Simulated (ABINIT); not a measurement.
# Beyond one shot: MoSe2 (P6_3/mmc), part 2 of 3

How far does self-consistency move the gap of MoSe2 (P6_3/mmc)?

ABINIT 10.8.3; PBE and many-body steps on it, plane waves. Known limits of the many-body steps: not at the basis limit; no spin-orbit coupling; coarse k mesh.

So far. Step 5 (evGW0, cycle 1): Against G0W0 in ABINIT (3×3×1 mesh, 148 bands, screening to 103.4 eV, Godby-Needs plasmon pole), the gap moves by +0.167 eV. This first cycle still uses the starting levels; it takes the full correction, at all points of the mesh, and its linearised value is 1.468 eV. Step 6 (evGW0, cycle 2): Against the cycle before, the gap moves by −0.108 eV.

The database entry behind the starting cell has ideal inner coordinates that were not refined, so it need not match the best structure at ambient conditions.

## Step 7: evGW0, cycle 3

Level of this step: evGW0 on PBE, plane waves, norm-conserving pseudopotentials (ABINIT).

File run.abi:

```
acell 3*1.0 Angstrom
rprim 
  3.287999999975 0.000000000006 0.000000000000
  -1.643999999993 2.847491527619 0.000000000000
  0.000000000000 0.000000000000 12.900000000000
ntypat 2
znucl 42 34
natom 6
typat 1 1 2 2 2 2
xred 
  0.333333333333 0.666666666667 0.250000000000
  0.666666666667 0.333333333333 0.750000000000
  0.333333333333 0.666666666667 0.625000000000
  0.666666666667 0.333333333333 0.125000000000
  0.333333333333 0.666666666667 0.875000000000
  0.666666666667 0.333333333333 0.375000000000
pp_dirpath "pseudos"
pseudos "Mo.upf, Se.upf"
ecut 48
ngkpt 3 3 1
nshiftk 1
shiftk 0 0 0
kptopt 1
chksymbreak 0
istwfk *1
occopt 1
irdwfk 1
optdriver 4
nband 148
gwcalctyp 10
ecutsigx 48
symsigma 1
nkptgw 3
kptgw 
  0.0000000000 0.0000000000 0.0000000000
  0.3333333333 0.0000000000 0.0000000000
  0.3333333333 0.3333333333 0.0000000000
bdgw 
  49 68
  49 68
  49 68
ecuteps 3.8
irdscr 1
ppmodel 1
irdqps 1
indata_prefix "in"
outdata_prefix "out"
tmpdata_prefix "tmp"
```

Started as:

```sh
$ OMP_NUM_THREADS=1 mpirun -n 4 abinit run.abi > log
```

The log of the run:

```text
.Version 10.8.3 of ABINIT. v10.8.2 released Aug 2026.

 Symmetries : space group P6_3/m m c (#194); Bravais hP (primitive hexag.)
[... echo of the input left out ...]
== DATASET  1 ==================================================================
-   mpi_nproc: 4, omp_nthreads: 1 (-1 if OMP is not activated)

--- !DatasetInfo
iteration_state: {dtset: 1, }
dimensions: {natom: 6, nkpt: 3, mband: 148, nsppol: 1, nspinor: 1, nspden: 1, mpw: 12966, }
cutoff_energies: {ecut:  48.0, pawecutdg:  -1.0, }
[...]
Convergence of QP corrections
 >>>>> For spin  1 <<<<<
.  kptgw no:  1; Maximum DeltaE = ( -14.973  -0.000) for band index: 17
.  kptgw no:  2; Maximum DeltaE = ( -15.762   0.000) for band index: 20
.  kptgw no:  3; Maximum DeltaE = (  -0.001  -0.000) for band index: 20

== END DATASET(S) ==============================================================
================================================================================

 -outvars: echo values of variables after computation  --------
           etotal      0.0000000000E+00
            nband         148
             nkpt           3
          spgroup         194
 [... the other variables as echoed above ...]

 Calculation completed.
```

Elapsed: 65 s, on 4 MPI ranks of Arm Neoverse V1, shared host; peak memory 2.3 GiB; 4.3 min of CPU time.

Numbers from this step:

```yaml
quasiparticle_gap_on_the_points_computed: 1.543 eV
gap_of_the_density_functional_on_the_mesh: 0.8933 eV
k_of_the_valence_top: 0, 0, 0
k_of_the_conduction_bottom: 0.3333, 0.3333, 0
least_direct_quasiparticle_gap_on_the_computed_points: 2.014 eV
```

Against the cycle before, the gap moves by +0.016 eV.

## Step 8: evGW0, cycle 4

run.abi is that of step 7.

The log of the run:

```text
.Version 10.8.3 of ABINIT. v10.8.2 released Aug 2026.

 Symmetries : space group P6_3/m m c (#194); Bravais hP (primitive hexag.)
[... echo of the input left out ...]
== DATASET  1 ==================================================================
-   mpi_nproc: 4, omp_nthreads: 1 (-1 if OMP is not activated)

--- !DatasetInfo
iteration_state: {dtset: 1, }
dimensions: {natom: 6, nkpt: 3, mband: 148, nsppol: 1, nspinor: 1, nspden: 1, mpw: 12966, }
cutoff_energies: {ecut:  48.0, pawecutdg:  -1.0, }
[...]
Convergence of QP corrections
 >>>>> For spin  1 <<<<<
.  kptgw no:  1; Maximum DeltaE = ( -16.354   0.000) for band index:  1
.  kptgw no:  2; Maximum DeltaE = ( -15.232  -0.000) for band index:  1
.  kptgw no:  3; Maximum DeltaE = ( -16.202  -0.000) for band index:  1

== END DATASET(S) ==============================================================
================================================================================

 -outvars: echo values of variables after computation  --------
           etotal      0.0000000000E+00
            nband         148
             nkpt           3
          spgroup         194
 [... the other variables as echoed above ...]

 Calculation completed.
```

It took 64 s on 4 MPI ranks; peak memory 2.3 GiB; 4.3 min of CPU time.

This step gave:

```yaml
quasiparticle_gap_on_the_points_computed: 1.540 eV
gap_of_the_density_functional_on_the_mesh: 0.8933 eV
k_of_the_valence_top: 0, 0, 0
k_of_the_conduction_bottom: 0.3333, 0.3333, 0
least_direct_quasiparticle_gap_on_the_computed_points: 2.010 eV
```

Against the cycle before, the gap moves by −0.003 eV.

## Step 9: Screening, 3×3×1 mesh, 148 bands, screening to 103.4 eV

This step: RPA screening on PBE, plane waves, norm-conserving pseudopotentials.

run.abi: that of step 8 with these lines changed.

```diff
@@ -27,20 +27,13 @@
 irdwfk 1
-optdriver 4
+optdriver 3
 nband 148
+ecuteps 3.8
+inclvkb 2
+awtr 1
+symchi 1
 gwcalctyp 10
-ecutsigx 48
-symsigma 1
-nkptgw 3
-kptgw 
-  0.0000000000 0.0000000000 0.0000000000
-  0.3333333333 0.0000000000 0.0000000000
-  0.3333333333 0.3333333333 0.0000000000
-bdgw 
-  49 68
-  49 68
-  49 68
-ecuteps 3.8
-irdscr 1
-ppmodel 1
-irdqps 1
+mbpt_sciss 0.591 eV
+nqptdm 1
+qptdm 
+  0 0 0
 indata_prefix "in"
```

The log of the run:

```text
.Version 10.8.3 of ABINIT. v10.8.2 released Aug 2026.

 Symmetries : space group P6_3/m m c (#194); Bravais hP (primitive hexag.)
[... echo of the input left out ...]
== DATASET  1 ==================================================================
-   mpi_nproc: 4, omp_nthreads: 1 (-1 if OMP is not activated)

--- !DatasetInfo
iteration_state: {dtset: 1, }
dimensions: {natom: 6, nkpt: 3, mband: 148, nsppol: 1, nspinor: 1, nspden: 1, mpw: 12966, }
cutoff_energies: {ecut:  48.0, pawecutdg:  -1.0, }
electrons: {nelect:   1.24000000E+02, charge:   0.00000000E+00, occopt:   1.00000000E+00, tsmear:   1.00000000E-02, }

 SCREENING: Calculation of the susceptibility and dielectric matrices

 Based on a program developped by R.W. Godby, V. Olevano, G. Onida, and L. Reining.
 Incorporated in ABINIT by V. Olevano, G.-M. Rignanese, and M. Torrent.
.Using double precision arithmetic ; gwpc =  8

[... cell and pseudopotentials left out ...]
--------------------------------------------------------------------------------

 ==== K-mesh for the wavefunctions ====
 Number of points in the irreducible wedge :     3
[... list of points left out ...]
 Together with 24 symmetry operations and time-reversal symmetry
 yields     9 points in the full Brillouin Zone.

 ==== Q-mesh for the screening function ====
 Number of points in the irreducible wedge :     3
[... list of points left out ...]
 Together with 24 symmetry operations and time-reversal symmetry
 yields     9 points in the full Brillouin Zone.

 setmesh: FFT mesh size selected  =    24x   24x  100
          total number of points  =        57600

 vcoul_init : cutoff-mode = AUXILIARY_FUNCTION
 q-points for optical limit:   1
     1)      0.000010    0.000020    0.000030

 Dielectric matrix will be calculated only for some
 selected q points provided by the user through the input variables
 nqptdm and qptdm

- screening: taking advantage of time-reversal symmetry
- Maximum band index for partially occupied states nbvw = 62
- Remaining bands to be divided among processors   nbcw = 86
- Number of bands treated by each node ~21

 rdqps: reading QP wavefunctions of the previous step
        looking for file in_QPS
 file not found, 1st iteration initialized with KS eigenelements

 screening : performing a first self-consistency
 update of the energies in W by a scissor operator
 applying a scissor operator of [eV] :   0.591

 Number of electrons calculated from density =  124.0000; Expected =  124.0000
 average of density, n =  0.152139
 r_s =    1.1620
 omega_plasma =   37.6250 [eV]

 calculating chi0 at frequencies [eV] :
  1    0.000000E+00    0.000000E+00
  2    0.000000E+00    3.762497E+01

--------------------------------------------------------------------------------
  q-point number  1        q = ( 0.000000, 0.000000, 0.000000) [r.l.u.]
--------------------------------------------------------------------------------
[... chi0 elements left out ...]
 For q-point:  0.000010 0.000020 0.000030
  dielectric constant =  15.4329
  dielectric constant without local fields =  16.9727

  Average fulfillment of the sum rule on Im[epsilon] for q-point    1 :     36.83  [%]
[... wings left out ...]
== END DATASET(S) ==============================================================
================================================================================

 -outvars: echo values of variables after computation  --------
           etotal      0.0000000000E+00
            nband         148
             nkpt           3
          spgroup         194
 [... the other variables as echoed above ...]

 Calculation completed.
```

Elapsed: 58 s, on 4 MPI ranks; peak memory 1.8 GiB.

Numbers from this step:

- ε∞ with local fields, on this mesh, along the program's q direction: 15.43
- the same without local fields: 16.97
- plasma frequency: 37.62 eV
- plane waves in the screening matrix: 291

This screening uses the functional's bands under a rigid shift, the mean opening of the cycle before.

## Step 10: Screening, 3×3×1 mesh, 148 bands, screening to 103.4 eV

This step: RPA screening on PBE from quasiparticle energies, plane waves, norm-conserving pseudopotentials.

run.abi: that of step 9 with these lines changed.

```diff
@@ -33,7 +33,8 @@
 symchi 1
+irdqps 1
 gwcalctyp 10
-mbpt_sciss 0.591 eV
-nqptdm 1
+nqptdm 2
 qptdm 
-  0 0 0
+  0.3333333333 0.0000000000 0.0000000000
+  0.3333333333 0.3333333333 0.0000000000
 indata_prefix "in"
```

File mrgscr.stdin:

```
2
merged
q0_SCR
out_SCR
1
```

Started as:

```sh
$ OMP_NUM_THREADS=1 mpirun -n 4 abinit run.abi > log; mrgscr < mrgscr.stdin
```

The log of the run:

```text
.Version 10.8.3 of ABINIT. v10.8.2 released Aug 2026.

 Symmetries : space group P6_3/m m c (#194); Bravais hP (primitive hexag.)
[... echo of the input left out ...]
== DATASET  1 ==================================================================
-   mpi_nproc: 4, omp_nthreads: 1 (-1 if OMP is not activated)

--- !DatasetInfo
iteration_state: {dtset: 1, }
dimensions: {natom: 6, nkpt: 3, mband: 148, nsppol: 1, nspinor: 1, nspden: 1, mpw: 12966, }
cutoff_energies: {ecut:  48.0, pawecutdg:  -1.0, }
[...]
q-point number  2        q = ( 0.333333, 0.333333, 0.000000) [r.l.u.]
--------------------------------------------------------------------------------
[... chi0 elements left out ...]
  Average fulfillment of the sum rule on Im[epsilon] for q-point    3 :     31.74  [%]

== END DATASET(S) ==============================================================
================================================================================

 -outvars: echo values of variables after computation  --------
           etotal      0.0000000000E+00
            nband         148
             nkpt           3
          spgroup         194
 [... the other variables as echoed above ...]

 Calculation completed.
```

It took 23 s on 4 MPI ranks; peak memory 1.5 GiB.

This step gave:

- plasma frequency: 37.62 eV
- plane waves in the screening matrix: 291

This screening reads the quasiparticle levels of the cycle before.

## Step 11: evGW, cycle 1

This step: evGW on PBE, plane waves, norm-conserving pseudopotentials.

run.abi: that of step 10 with these lines changed.

```diff
@@ -27,14 +27,20 @@
 irdwfk 1
-optdriver 3
+optdriver 4
 nband 148
-ecuteps 3.8
-inclvkb 2
-awtr 1
-symchi 1
-irdqps 1
 gwcalctyp 10
-nqptdm 2
-qptdm 
+ecutsigx 48
+symsigma 1
+nkptgw 3
+kptgw 
+  0.0000000000 0.0000000000 0.0000000000
   0.3333333333 0.0000000000 0.0000000000
   0.3333333333 0.3333333333 0.0000000000
+bdgw 
+  49 68
+  49 68
+  49 68
+ecuteps 3.8
+irdscr 1
+ppmodel 1
+irdqps 1
 indata_prefix "in"
```

Started as:

```sh
$ OMP_NUM_THREADS=1 mpirun -n 4 abinit run.abi > log
```

The log of the run:

```text
.Version 10.8.3 of ABINIT. v10.8.2 released Aug 2026.

 Symmetries : space group P6_3/m m c (#194); Bravais hP (primitive hexag.)
[... echo of the input left out ...]
== DATASET  1 ==================================================================
-   mpi_nproc: 4, omp_nthreads: 1 (-1 if OMP is not activated)

--- !DatasetInfo
iteration_state: {dtset: 1, }
dimensions: {natom: 6, nkpt: 3, mband: 148, nsppol: 1, nspinor: 1, nspden: 1, mpw: 12966, }
cutoff_energies: {ecut:  48.0, pawecutdg:  -1.0, }
[...]
Convergence of QP corrections
 >>>>> For spin  1 <<<<<
.  kptgw no:  1; Maximum DeltaE = ( -16.373   0.000) for band index:  1
.  kptgw no:  2; Maximum DeltaE = ( -15.311  -0.000) for band index:  2
.  kptgw no:  3; Maximum DeltaE = ( -16.291   0.000) for band index:  3

== END DATASET(S) ==============================================================
================================================================================

 -outvars: echo values of variables after computation  --------
           etotal      0.0000000000E+00
            nband         148
             nkpt           3
          spgroup         194
 [... the other variables as echoed above ...]

 Calculation completed.
```

Wall time 64 s (4 MPI ranks); peak memory 2.3 GiB.

Numbers from this step:

| Item | Value |
| --- | --- |
| quasiparticle gap on the points computed | 1.607 eV |
| gap of the density functional on the mesh | 0.8933 eV |
| k of the valence top | 0, 0, 0 |
| k of the conduction bottom | 0.3333, 0.3333, 0 |
| least direct quasiparticle gap on the computed points | 2.082 eV |

Against G0W0 in ABINIT (3×3×1 mesh, 148 bands, screening to 103.4 eV, Godby-Needs plasmon pole), the gap moves by +0.139 eV.

## Step 12: Screening, 3×3×1 mesh, 148 bands, screening to 103.4 eV

This step: RPA screening on PBE, plane waves, norm-conserving pseudopotentials.

run.abi: that of step 11 with these lines changed.

```diff
@@ -27,20 +27,13 @@
 irdwfk 1
-optdriver 4
+optdriver 3
 nband 148
+ecuteps 3.8
+inclvkb 2
+awtr 1
+symchi 1
 gwcalctyp 10
-ecutsigx 48
-symsigma 1
-nkptgw 3
-kptgw 
-  0.0000000000 0.0000000000 0.0000000000
-  0.3333333333 0.0000000000 0.0000000000
-  0.3333333333 0.3333333333 0.0000000000
-bdgw 
-  49 68
-  49 68
-  49 68
-ecuteps 3.8
-irdscr 1
-ppmodel 1
-irdqps 1
+mbpt_sciss 0.668 eV
+nqptdm 1
+qptdm 
+  0 0 0
 indata_prefix "in"
```

The log of the run:

```text
.Version 10.8.3 of ABINIT. v10.8.2 released Aug 2026.

 Symmetries : space group P6_3/m m c (#194); Bravais hP (primitive hexag.)
[... echo of the input left out ...]
== DATASET  1 ==================================================================
-   mpi_nproc: 4, omp_nthreads: 1 (-1 if OMP is not activated)

--- !DatasetInfo
iteration_state: {dtset: 1, }
dimensions: {natom: 6, nkpt: 3, mband: 148, nsppol: 1, nspinor: 1, nspden: 1, mpw: 12966, }
cutoff_energies: {ecut:  48.0, pawecutdg:  -1.0, }
[...]
[... chi0 elements left out ...]
 For q-point:  0.000010 0.000020 0.000030
  dielectric constant =  15.1081
  dielectric constant without local fields =  16.5862

  Average fulfillment of the sum rule on Im[epsilon] for q-point    1 :     37.03  [%]
[... wings left out ...]
== END DATASET(S) ==============================================================
================================================================================

 -outvars: echo values of variables after computation  --------
           etotal      0.0000000000E+00
            nband         148
             nkpt           3
          spgroup         194
 [... the other variables as echoed above ...]

 Calculation completed.
```

Elapsed: 57 s, on 4 MPI ranks; peak memory 1.8 GiB.

This step gave:

- ε∞ with local fields, on this mesh, along the program's q direction: 15.11
- the same without local fields: 16.59
- plasma frequency: 37.62 eV
- plane waves in the screening matrix: 291

This screening uses the functional's bands under a rigid shift, the mean opening of the cycle before.

[end of part 2 of 3]

[Paths, hosts, dates, memory and timing lines, banners, echoed tables and standing remarks are left out of the program output.]

[Logs are printed without paths, hosts, clocks, repeated set-up lines and the standing remarks that a program may print on its own settings, such as how far it seeks lower states.]

[Runs of the session that timed out or met a known fault of the program may be left out.]

[Hosts, paths, dates, database ids (printed as entryN), source tags and the programs' standing remarks are cut or masked in the printed files.]

[G0W0 gaps are taken among the corrected bands and points alone; a level outside them can change the order at an edge.]

[Where the unnamed code stands beside ABINIT at settings called matched, ABINIT's density can come from a denser mesh and the files from another edition; pairs whose starting gaps differed by over 0.03 eV were left out, so agreement reads better than it is.]
